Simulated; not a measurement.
## MgB2C2 (Pnnm): B_i (4-fold void), q = 0

Aim: the structure, spin and electronic states of B_i (4-fold void) in MgB2C2 (Pnnm) with charge 0. The model is a cell of 80 host atoms with 1 B put in.

Program: an electronic-structure code. Level of theory: plane-wave PAW DFT, LDA; relaxation and single points of a defect supercell. Results are calculated unless marked as measured.

### Step 1. Starting point

The cell holds 81 atoms: 16 Mg, 33 B and 32 C. Cell: a = 8.421 Å, b = 8.421 Å, c = 10.981 Å, α = 90.0°, β = 90.0°, γ = 66.0°. It derives from MgB2C2 (space group Pnnm). Nearest the centre at fractional (0.250, 0.750, 0.647): B81 at 0.00 Å, B69 at 2.04 Å, B71 at 2.04 Å, C54 at 2.04 Å, C56 at 2.04 Å, B49 at 2.35 Å, B51 at 2.35 Å, C77 at 2.48 Å.

Structure file:

```xyz
81
Lattice="4.5840 7.0641 0.0000 -4.5840 7.0641 0.0000 0.0000 0.0000 10.9814" Properties=species:S:1:pos:R:3 pbc="T T T"
Mg   -2.2920    3.5321    1.3727
Mg    2.2920    3.5321    1.3727
Mg    0.0000    0.0000    0.0000
Mg    0.0000    7.0641    0.0000
B    -0.5270    5.1508    1.3727
B    -0.5270   12.2149    1.3727
B     0.5270    1.9133    1.3727
B     0.5270    8.9775    1.3727
B    -1.7649    8.6829    0.0000
B     2.8190    8.6829    0.0000
B    -2.8190    5.4454    0.0000
B     1.7649    5.4454    0.0000
C    -0.9923    1.5575    1.3727
C    -0.9923    8.6217    1.3727
C     0.9923    5.5066    1.3727
C     0.9923   12.5707    1.3727
C    -1.2996    5.0896    0.0000
C     3.2843    5.0896    0.0000
C    -3.2843    9.0387    0.0000
C     1.2996    9.0387    0.0000
Mg   -2.2920    3.5321    4.1180
Mg    2.2920    3.5321    4.1180
Mg    0.0000    0.0000    2.7454
Mg    0.0000    7.0641    2.7454
B    -0.5270    5.1508    4.1180
B    -0.5270   12.2149    4.1180
B     0.5270    1.9133    4.1180
B     0.5270    8.9775    4.1180
B    -1.7649    8.6829    2.7454
B     2.8190    8.6829    2.7454
B    -2.8190    5.4454    2.7454
B     1.7649    5.4454    2.7454
C    -0.9923    1.5575    4.1180
C    -0.9923    8.6217    4.1180
C     0.9923    5.5066    4.1180
C     0.9923   12.5707    4.1180
C    -1.2996    5.0896    2.7454
C     3.2843    5.0896    2.7454
C    -3.2843    9.0387    2.7454
C     1.2996    9.0387    2.7454
Mg   -2.2920    3.5321    6.8634
Mg    2.2920    3.5321    6.8634
Mg    0.0000    0.0000    5.4907
Mg    0.0000    7.0641    5.4907
B    -0.5270    5.1508    6.8634
B    -0.5270   12.2149    6.8634
B     0.5270    1.9133    6.8634
B     0.5270    8.9775    6.8634
B    -1.7649    8.6829    5.4907
B     2.8190    8.6829    5.4907
B    -2.8190    5.4454    5.4907
B     1.7649    5.4454    5.4907
C    -0.9923    1.5575    6.8634
C    -0.9923    8.6217    6.8634
C     0.9923    5.5066    6.8634
C     0.9923   12.5707    6.8634
C    -1.2996    5.0896    5.4907
C     3.2843    5.0896    5.4907
C    -3.2843    9.0387    5.4907
C     1.2996    9.0387    5.4907
Mg   -2.2920    3.5321    9.6087
Mg    2.2920    3.5321    9.6087
Mg    0.0000    0.0000    8.2361
Mg    0.0000    7.0641    8.2361
B    -0.5270    5.1508    9.6087
B    -0.5270   12.2149    9.6087
B     0.5270    1.9133    9.6087
B     0.5270    8.9775    9.6087
B    -1.7649    8.6829    8.2361
B     2.8190    8.6829    8.2361
B    -2.8190    5.4454    8.2361
B     1.7649    5.4454    8.2361
C    -0.9923    1.5575    9.6087
C    -0.9923    8.6217    9.6087
C     0.9923    5.5066    9.6087
C     0.9923   12.5707    9.6087
C    -1.2996    5.0896    8.2361
C     3.2843    5.0896    8.2361
C    -3.2843    9.0387    8.2361
C     1.2996    9.0387    8.2361
B    -2.2920    7.0641    7.1078
```

Screening for the image-charge correction: ε∞ = (10.44, 6.47, 9.40), ε0 = (15.65, 10.18, 13.20), computed on the host (DFPT, LDA).

The cell's shortest repeat is 8.4 Å.

Spin is on, and the cell's moment is fixed at 1 μB.

### Step 2. Geometry, LDA

Random displacements of about 0.08 Å break the site symmetry at the start, so that the relaxation can reach a distorted minimum if there is one. Forces are taken at one point at (¼, ¼, ¼). The electron count is odd, so at least one spin is unpaired; this run locks the moment at 1 μB.

q0_M1.relax/input.yaml

```yaml
crystal:
  lattice:
    - [4.58395364, 7.06414118, 0.0]
    - [-4.58395364, 7.06414118, 0.0]
    - [0.0, 0.0, 2.74535537]
  atoms:
    - { symbol: Mg, position: [0.0, 0.5, 0.5] }
    - { symbol: Mg, position: [0.5, 0.0, 0.5] }
    - { symbol: Mg, position: [0.0, 0.0, 0.0] }
    - { symbol: Mg, position: [0.5, 0.5, 0.0] }
    - { symbol: B, position: [0.30708737, 0.42206067, 0.5] }
    - { symbol: B, position: [0.80708737, 0.92206067, 0.5] }
    - { symbol: B, position: [0.19291263, 0.07793933, 0.5] }
    - { symbol: B, position: [0.69291263, 0.57793933, 0.5] }
    - { symbol: B, position: [0.42206067, 0.80708737, 0.0] }
    - { symbol: B, position: [0.92206067, 0.30708737, 0.0] }
    - { symbol: B, position: [0.07793933, 0.69291263, 0.0] }
    - { symbol: B, position: [0.57793933, 0.19291263, 0.0] }
    - { symbol: C, position: [0.00200226, 0.21848368, 0.5] }
    - { symbol: C, position: [0.50200226, 0.71848368, 0.5] }
    - { symbol: C, position: [0.49799774, 0.28151632, 0.5] }
    - { symbol: C, position: [0.99799774, 0.78151632, 0.5] }
    - { symbol: C, position: [0.21848368, 0.50200226, 0.0] }
    - { symbol: C, position: [0.71848368, 0.00200226, 0.0] }
    - { symbol: C, position: [0.28151632, 0.99799774, 0.0] }
    - { symbol: C, position: [0.78151632, 0.49799774, 0.0] }
  supercell: [1, 1, 4]
  defects: [{ interstitial: { symbol: B, position: [0.25, 0.75, 0.647256] } }]
basis:
  ecutwfc: 420
  xc_grid: 2
hamiltonian:
  xc: lda
kpoints:
  mp_grid: { grid: [1, 1, 1], shift: [0.25, 0.25, 0.25] }
magnetization:
  spin_polarized: true
  initial_magnetization: 1
  spin_locking: { lock_magnetization: hard }
scf:
  occupations: { method: fixed }
  max_iter: 80
output:
  forces: true
  charged_corrections: { epsilon: [10.44, 6.47, 9.4], static_epsilon: [15.65, 10.18, 13.2] }
relax:
  f_tol: 0.02
  max_steps: 80
  random_displacement: { amplitude: 0.08, seed: 6105 }
checkpoint:
  write: "../q0_M1.relax.run"
  compress: false
  write_wavefunctions: true
  write_every: 100000
```

Command:

```console
dft run input.yaml --threads 4 --pin off --max-ram 6594MiB --backend cpu --events-out ev --progress --plain --runs-dir out
```

Numbers of over 12 decimals in the logs are rounded to 6 here.

The log of the run:

```text
[... repeated set-up lines and file paths are left out, and long positions are rounded to six places ...]
Engine: dft, aarch64-unknown-linux-gnu
Pseudopotentials: kind: paw
Pseudopotential: Mg, paw, valence charge 10, recommended cutoff 420 eV (normal), Mg.paw
Pseudopotential: B, paw, valence charge 3, recommended cutoff 420 eV (normal), B.paw
Pseudopotential: C, paw, valence charge 4, recommended cutoff 420 eV (normal), C.paw
Functional definition: SPW92
  exchange = slater_x
  correlation = pw_c
Crystal: 81 atoms, lattice volume = 711.194 Å³
Basis set: ecut = 420 eV, 13849 PW (Γ), exchange–correlation on 120×120×150 points (8 copies of the dense FFT grid, shifted against one another)
Bands: 275, of which v1, the nominal top of the filled ones, is band 194 counted from 1 (193 counted from 0)
Symmetry: 1 space group operations
k-points: 1
Non-local potential: Mg, projectors of the file, l = 0: 3, l = 1: 2, l = 2: 1
Non-local potential: B, projectors of the file, l = 0: 2, l = 1: 2, l = 2: 1
Non-local potential: C, projectors of the file, l = 0: 2, l = 1: 2, l = 2: 1
PAW form: soft (Blöchl's): semilocal exchange-correlation on the pseudo side does not see the compensation charge
PAW frozen core: Mg, regenerated for the run's functional, and the local potential with it (the file was generated under x = pbe(κ = 0.804, μ = 0.219515), c = pbe(β = 0.066725))
PAW frozen core: B, regenerated for the run's functional, and the local potential with it (the file was generated under x = pbe(κ = 0.804, μ = 0.219515), c = pbe(β = 0.066725))
PAW frozen core: C, regenerated for the run's functional, and the local potential with it (the file was generated under x = pbe(κ = 0.804, μ = 0.219515), c = pbe(β = 0.066725))
PAW one-centre angular grid: Mg, 110 points (default); XC on 64 Gauss nodes
PAW one-centre angular grid: B, 110 points (default); XC on 64 Gauss nodes
PAW one-centre angular grid: C, 110 points (default); XC on 64 Gauss nodes
Initial density: superposition of atomic densities (chi_scale 0.1, normalization cell, long waves kept (reshape's long-wave potential 0.02 eV rms))
Starting moments: Σ|m| = 1 μB on 81 of 81 sites
Initial wavefunctions: pseudopotential atomic-orbital guess
Functional: x = slater, c = lda
SCF iter   1: F=—  HF=-43189.472361 eV  |F-HF|=—  |Δ(HF+E_count)|=         —  Δρ=5.94e-2 (↑5.83e-2 ↓5.94e-2)  dr2=1.22e2  dr2_m=3.21e-2  M=1.000 μB ∫|m|=1.002 μB  β_m=0.30  ethr=3.10e-3  ⟨swp⟩=5.0  Hψ=1684  notcnv=0  defer=150
preconditioner: auto → Resta (q_TF=auto, 2.465 Å⁻¹)  ε∞=3.8  [insulator: Δε(μ)=0.450 eV  Ē_g=13.342 eV  n_scr=190 (ndim 8)  ℏωp=22.4 eV  f_vac=0.000  ε∞_Penn≈3.8]
spin=Collinear: Resta preconditioning applied to the charge; magnetization (m = ρ↑ − ρ↓) channel mixes plain (no charge-response kernel on spin).
SCF iter   2: F=—  HF=-43164.648062 eV  |F-HF|=—  |Δ(HF+E_count)|=    2.48e1  Δρ=3.78e-2 (↑3.71e-2 ↓3.78e-2)  dr2=4.90e1  dr2_m=1.82e-2  M=1.000 μB ∫|m|=1.006 μB  β_m=0.54  ethr=3.10e-3  ⟨swp⟩=2.0  Hψ=840  notcnv=0  defer=150
SCF iter   3: F=—  HF=-43146.690851 eV  |F-HF|=—  |Δ(HF+E_count)|=    1.80e1  Δρ=7.01e-3 (↑6.91e-3 ↓7.01e-3)  dr2=1.73e0  dr2_m=1.41e-3  M=1.000 μB ∫|m|=1.037 μB  β_m=0.63  ethr=3.10e-3  ⟨swp⟩=3.0  Hψ=848  notcnv=0  defer=157
SCF iter   4: F=—  HF=-43146.080777 eV  |F-HF|=—  |Δ(HF+E_count)|=   6.10e-1  Δρ=1.96e-3 (↑1.93e-3 ↓1.96e-3)  dr2=1.81e-1  dr2_m=2.37e-4  M=1.000 μB ∫|m|=1.053 μB  β_m=0.74  ethr=4.46e-4  ⟨swp⟩=2.0  Hψ=717  notcnv=0  defer=158
SCF iter   5: F=—  HF=-43146.050635 eV  |F-HF|=—  |Δ(HF+E_count)|=   3.01e-2  Δρ=9.24e-4 (↑8.11e-4 ↓9.24e-4)  dr2=5.39e-2  dr2_m=1.93e-4  M=1.000 μB ∫|m|=1.054 μB  β_m=0.73  ethr=4.68e-5  ⟨swp⟩=3.0  Hψ=607  notcnv=0  defer=159
SCF iter   6: F=—  HF=-43146.043523 eV  |F-HF|=—  |Δ(HF+E_count)|=   7.11e-3  Δρ=2.56e-4 (↑2.56e-4 ↓2.52e-4)  dr2=2.63e-3  dr2_m=3.12e-6  M=1.000 μB ∫|m|=1.056 μB  β_m=0.78  ethr=1.39e-5  ⟨swp⟩=3.0  Hψ=565  notcnv=0  defer=159
SCF iter   7: F=—  HF=-43146.043386 eV  |F-HF|=—  |Δ(HF+E_count)|=   1.37e-4  Δρ=9.21e-5 (↑9.21e-5 ↓9.18e-5)  dr2=3.15e-4  dr2_m=4.02e-7  M=1.000 μB ∫|m|=1.056 μB  β_m=0.81  ethr=6.81e-7  ⟨swp⟩=2.0  Hψ=757  notcnv=0  defer=159
SCF iter   8: F=—  HF=-43146.043386 eV  |F-HF|=—  |Δ(HF+E_count)|=   8.66e-8  Δρ=2.22e-5 (↑2.22e-5 ↓2.16e-5)  dr2=2.79e-5  dr2_m=3.45e-8  M=1.000 μB ∫|m|=1.056 μB  β_m=0.79  ethr=8.13e-8  ⟨swp⟩=2.0  Hψ=621  notcnv=0  defer=159
SCF iter   9: F=-43146.043381 eV  HF=-43146.043383 eV  |F-HF|=2.22e-6  |Δ(HF+E_count)|=   2.57e-6  Δρ=7.94e-6 (↑7.62e-6 ↓7.94e-6)  dr2=3.42e-6  dr2_m=1.42e-8  M=1.000 μB ∫|m|=1.056 μB  ethr=2.58e-9  ⟨swp⟩=3.5  Hψ=1295  notcnv=0
SCF 1 converged in 9 iterations: F = -43146.043381 eV  dr2 = 3.42e-6
  greatest PAW one-centre occupation: 1.000 electrons in one spin orbital (limit 2), on the Mg atom at site 2 (counted from 0), in its partial waves of l = 1
relax step   1: F+E_penalty+E_count = -43146.04338115 eV  Δ(F+E_penalty+E_count) = +0.000e0 eV  max|allowed force component| = 4.852e0 eV/Å  Δτ_max = 0.0000 Å  (9 SCF iters, dr2 threshold 1.00e-5 eV, accepted)
[... the SCF cycles and remarks between the steps are left out from here to the last step ...]
relax step   2: F+E_penalty+E_count = -43150.73204857 eV  Δ(F+E_penalty+E_count) = -4.689e0 eV  max|allowed force component| = 2.569e0 eV/Å  Δτ_max = 0.1115 Å  (6 SCF iters, dr2 threshold 1.00e-4 eV, accepted)
relax step   3: F+E_penalty+E_count = -43152.21715460 eV  Δ(F+E_penalty+E_count) = -1.485e0 eV  max|allowed force component| = 1.161e0 eV/Å  Δτ_max = 0.0911 Å  (6 SCF iters, dr2 threshold 1.00e-4 eV, accepted)
relax step   4: F+E_penalty+E_count = -43152.58805838 eV  Δ(F+E_penalty+E_count) = -3.709e-1 eV  max|allowed force component| = 5.366e-1 eV/Å  Δτ_max = 0.2000 Å  (6 SCF iters, dr2 threshold 1.00e-4 eV, accepted)
relax step   5: F+E_penalty+E_count = -43152.64838729 eV  Δ(F+E_penalty+E_count) = -6.033e-2 eV  max|allowed force component| = 3.140e-1 eV/Å  Δτ_max = 0.0555 Å  (5 SCF iters, dr2 threshold 5.89e-5 eV, accepted)
relax step   6: F+E_penalty+E_count = -43152.65420966 eV  Δ(F+E_penalty+E_count) = -5.822e-3 eV  max|allowed force component| = 2.929e-1 eV/Å  Δτ_max = 0.0596 Å  (6 SCF iters, dr2 threshold 2.10e-5 eV, accepted)
relax step   7: F+E_penalty+E_count = -43152.68855246 eV  Δ(F+E_penalty+E_count) = -3.434e-2 eV  max|allowed force component| = 2.475e-1 eV/Å  Δτ_max = 0.0395 Å  (6 SCF iters, dr2 threshold 2.94e-5 eV, accepted)
relax step   8: F+E_penalty+E_count = -43152.73411428 eV  Δ(F+E_penalty+E_count) = -4.556e-2 eV  max|allowed force component| = 4.997e-1 eV/Å  Δτ_max = 0.1286 Å  (6 SCF iters, dr2 threshold 4.37e-5 eV, accepted)
relax step   9: F+E_penalty+E_count = -43152.78248399 eV  Δ(F+E_penalty+E_count) = -4.837e-2 eV  max|allowed force component| = 4.097e-1 eV/Å  Δτ_max = 0.0815 Å  (5 SCF iters, dr2 threshold 1.00e-4 eV, accepted)
relax step  10: F+E_penalty+E_count = -43152.90056857 eV  Δ(F+E_penalty+E_count) = -1.181e-1 eV  max|allowed force component| = 3.738e-1 eV/Å  Δτ_max = 0.1945 Å  (6 SCF iters, dr2 threshold 1.00e-4 eV, accepted)
relax step  11: F+E_penalty+E_count = -43153.04093008 eV  Δ(F+E_penalty+E_count) = -1.404e-1 eV  max|allowed force component| = 8.290e-1 eV/Å  Δτ_max = 0.1951 Å  (5 SCF iters, dr2 threshold 9.39e-5 eV, accepted)
relax step  12: F+E_penalty+E_count = -43153.32076744 eV  Δ(F+E_penalty+E_count) = -2.798e-1 eV  max|allowed force component| = 6.882e-1 eV/Å  Δτ_max = 0.1976 Å  (6 SCF iters, dr2 threshold 1.00e-4 eV, accepted)
relax step  13: F+E_penalty+E_count = -43153.24018282 eV  Δ(F+E_penalty+E_count) = +8.058e-2 eV  max|allowed force component| = 2.387e0 eV/Å  Δτ_max = 0.1911 Å  (6 SCF iters, dr2 threshold 1.00e-4 eV, rejected (line search))
relax step  14: F+E_penalty+E_count = -43153.39497395 eV  Δ(F+E_penalty+E_count) = -7.421e-2 eV  max|allowed force component| = 1.350e0 eV/Å  Δτ_max = 0.0956 Å  (8 SCF iters, accepted)
relax step  15: F+E_penalty+E_count = -43153.44170531 eV  Δ(F+E_penalty+E_count) = -4.673e-2 eV  max|allowed force component| = 2.495e-1 eV/Å  Δτ_max = 0.1000 Å  (5 SCF iters, dr2 threshold 1.00e-4 eV, accepted)
relax step  16: F+E_penalty+E_count = -43153.38777729 eV  Δ(F+E_penalty+E_count) = +5.393e-2 eV  max|allowed force component| = 3.007e-1 eV/Å  Δτ_max = 0.0796 Å  (6 SCF iters, dr2 threshold 3.89e-6 eV, rejected (line search))
relax step  17: F+E_penalty+E_count = -43153.46348558 eV  Δ(F+E_penalty+E_count) = -2.178e-2 eV  max|allowed force component| = 5.794e-2 eV/Å  Δτ_max = 0.0388 Å  (7 SCF iters, accepted)
relax step  18: F+E_penalty+E_count = -43153.46400881 eV  Δ(F+E_penalty+E_count) = -5.232e-4 eV  max|allowed force component| = 8.608e-2 eV/Å  Δτ_max = 0.0283 Å  (7 SCF iters, accepted)
relax step  19: F+E_penalty+E_count = -43153.46554030 eV  Δ(F+E_penalty+E_count) = -1.531e-3 eV  max|allowed force component| = 2.275e-2 eV/Å  Δτ_max = 0.0087 Å  (5 SCF iters, dr2 threshold 4.63e-7 eV, accepted)
SCF iter   1: F=—  HF=-43153.465728 eV  |F-HF|=—  |Δ(HF+E_count)|=         —  Δρ=8.44e-5 (↑8.44e-5 ↓8.44e-5)  dr2=1.80e-4  dr2_m=7.65e-7  M=1.000 μB ∫|m|=1.062 μB  β_m=0.30  ethr=4.01e-7  ⟨swp⟩=4.0  Hψ=947  notcnv=0  defer=159
SCF iter   2: F=—  HF=-43153.465693 eV  |F-HF|=—  |Δ(HF+E_count)|=   3.50e-5  Δρ=5.82e-5 (↑5.81e-5 ↓5.82e-5)  dr2=7.77e-5  dr2_m=3.83e-7  M=1.000 μB ∫|m|=1.062 μB  β_m=0.60  ethr=4.65e-8  ⟨swp⟩=1.0  Hψ=566  notcnv=0  defer=148
SCF iter   3: F=—  HF=-43153.465667 eV  |F-HF|=—  |Δ(HF+E_count)|=   2.65e-5  Δρ=7.42e-6 (↑7.42e-6 ↓7.35e-6)  dr2=1.21e-6  dr2_m=9.97e-9  M=1.000 μB ∫|m|=1.062 μB  β_m=0.63  ethr=2.01e-8  ⟨swp⟩=2.0  Hψ=738  notcnv=0  defer=148
SCF iter   4: F=—  HF=-43153.465667 eV  |F-HF|=—  |Δ(HF+E_count)|=   2.39e-7  Δρ=2.32e-6 (↑2.31e-6 ↓2.32e-6)  dr2=1.18e-7  dr2_m=8.50e-10  M=1.000 μB ∫|m|=1.062 μB  β_m=0.76  ethr=2.58e-11  ⟨swp⟩=4.0  Hψ=1676  notcnv=0
SCF iter   5: F=-43153.465667 eV  HF=-43153.465667 eV  |F-HF|=9.16e-9  |Δ(HF+E_count)|=   1.10e-8  Δρ=5.67e-7 (↑5.67e-7 ↓4.94e-7)  dr2=1.40e-8  dr2_m=1.16e-10  M=1.000 μB ∫|m|=1.062 μB  ethr=2.58e-11  ⟨swp⟩=3.0  Hψ=1294  notcnv=0
SCF 20 converged in 5 iterations: F = -43153.465667 eV  dr2 = 1.40e-8
relax step  20: F+E_penalty+E_count = -43153.46566672 eV  Δ(F+E_penalty+E_count) = -1.264e-4 eV  max|allowed force component| = 9.604e-3 eV/Å  Δτ_max = 0.0024 Å  (5 SCF iters, accepted)
NSCF: frozen V_eff on 1 k-points
the band table was solved once a step of the walk had ended and its energy, with any forces and stress, was formed, with the checks that follow a solve (2633 applications of the Hamiltonian). They found nothing against the state; [...]
SCF converged after 5 iterations
Magnetization: 1.0000 μB (194.0000 up, 193.0000 down)
Absolute magnetization: 1.0628 μB (∫|ρ↑−ρ↓|, with the PAW one-centre terms)
Spin contamination: 0.0014 ħ² per cell (⟨S²⟩ above its minimum at these occupations)
Per-site moments (μB) at R_I (Å): [(0.000940355, 0.937850), (0.00139644, 0.929848), (0.00263903, 0.940752), [... 78 left out ...]
Free energy (F): -43153.465667 eV
Harris-Foulkes:  -43153.465667 eV  (|F-HF|=9.16e-9)
Internal energy: -43153.465667 eV  (E = F + TS)
E sigma→0 (E₀):  -43153.465667 eV
Fermi energy:    9.159004 (↑ 9.159004, ↓ 8.520815) eV
--- Per-component energies (eV) ---
  E_band       = -4754.543649
  E_kinetic    = 5823.267599
  E_local      = -29766.807671  (includes V_loc(G=0)·N_el)
  E_nonlocal   = 2838.831434
  E_hartree    = 10471.887734
  E_xc         = -3087.708460
  E_vxc        = -3812.065207  (∫ρ·V_xc dr)
  E_paw        = -9662.928001  (= ΣΔE_a)
  E_vpaw       = -781.544564  (= ΣTr[D̂ρ^β])
  E_aug_tail   = 0.000241  (compensation charges beyond the density's cutoff)
  E_ewald      = -19775.939385
  E_core_change = 5.930841  (= ΣΔE_core)
  E_smearing   = -0.000000  (= −TS)
  E_closure    = 0.000000  (closes the sum)
  Σ components = -43153.465667   (vs F -43153.465667, Δ=0.00e0)
--- Forces (eV/Å), atoms counted from 1 ---
  atom   1  Mg     0.00027888     0.00033310     0.00057459
  atom   2  Mg     0.00066438    -0.00018204    -0.00170526
  [... 46 atoms left out ...]
  atom  49  B      0.00079667     0.00075277    -0.00196183
  [... 1 atom left out ...]
  atom  51  B     -0.00122213    -0.00088900    -0.00365523
  [... 2 atoms left out ...]
  atom  54  C      0.00017872     0.00142369    -0.00102947
  [... 1 atom left out ...]
  atom  56  C     -0.00960403     0.00122471    -0.00387713
  [... 7 atoms left out ...]
  atom  64  Mg    -0.00412706     0.00156243    -0.00074510
  [... 4 atoms left out ...]
  atom  69  B     -0.00271212    -0.00211825     0.00057089
  [... 1 atom left out ...]
  atom  71  B      0.00941894    -0.00523564     0.00327365
  [... 5 atoms left out ...]
  atom  77  C     -0.00385831    -0.00006481     0.00223036
  [... 1 atom left out ...]
  atom  79  C      0.00297644     0.00520424    -0.00388938
  [... 1 atom left out ...]
  atom  81  B     -0.00338682     0.00066925    -0.00081684
  max |Σ_I F_I| component: 2.90e-5 eV/Å
--- Band table (eV) ---
  k-point 0 ↑: bands = ["-66.3702", "-66.2646", "-66.2389", "-66.1929", [... 267 left out ...] "17.6748", "17.7477", "17.7801", "17.8517"]
  k-point 0 ↓: bands = ["-66.3699", "-66.2609", "-66.2386", "-66.1924", [... 267 left out ...] "17.6925", "17.7641", "17.8011", "17.8690"]
--- Relaxed structure (20 steps of the walk, 18 accepted, 0 SCFs on fresh bases) ---
  F+E_penalty+E_count = -43153.46566672 eV   max|allowed force component| = 9.604e-3 eV/Å
  atoms:
    - { symbol: Mg, position: [0.000956, 0.501703, 0.125040] }
    - { symbol: Mg, position: [0.499258, -0.006772, 0.124303] }
    [... 46 atoms left out ...]
    - { symbol: B, position: [0.420352, 0.805199, 0.495495] }
    [... 1 atom left out ...]
    - { symbol: B, position: [0.095527, 0.699636, 0.499919] }
    [... 2 atoms left out ...]
    - { symbol: C, position: [0.502451, 0.716249, 0.619537] }
    [... 1 atom left out ...]
    - { symbol: C, position: [1.028914, 0.804146, 0.628267] }
    [... 7 atoms left out ...]
    - { symbol: Mg, position: [0.505054, 0.490228, 0.750390] }
    [... 4 atoms left out ...]
    - { symbol: B, position: [0.405990, 0.789884, 0.745059] }
    [... 1 atom left out ...]
    - { symbol: B, position: [0.102601, 0.696322, 0.760572] }
    [... 5 atoms left out ...]
    - { symbol: C, position: [0.223381, 0.492546, 0.751683] }
    [... 1 atom left out ...]
    - { symbol: C, position: [0.255957, 0.985501, 0.744791] }
    [... 1 atom left out ...]
    - { symbol: B, position: [0.188579, 0.834225, 0.706596] }
```

Run time: 5.3 min. Hardware: 4 threads of Arm Neoverse V1, shared host; peak memory 2.2 GiB.

(Continued in part 2 of 2.)

[Logs are printed without paths, hosts, clocks, repeated set-up lines and the standing remarks that a program may print on its own settings, such as how far it seeks lower states.]

[Hosts, paths, dates, database ids (printed as entryN), source tags and the programs' standing remarks are cut or masked in the printed files.]

[A defect's name tells the site on which it was built; relaxed atoms can leave that site.]

[For some hosts the program warned that the k-mesh of the response run may be too coarse for force constants and the static dielectric constant; such warnings are not shown here.]
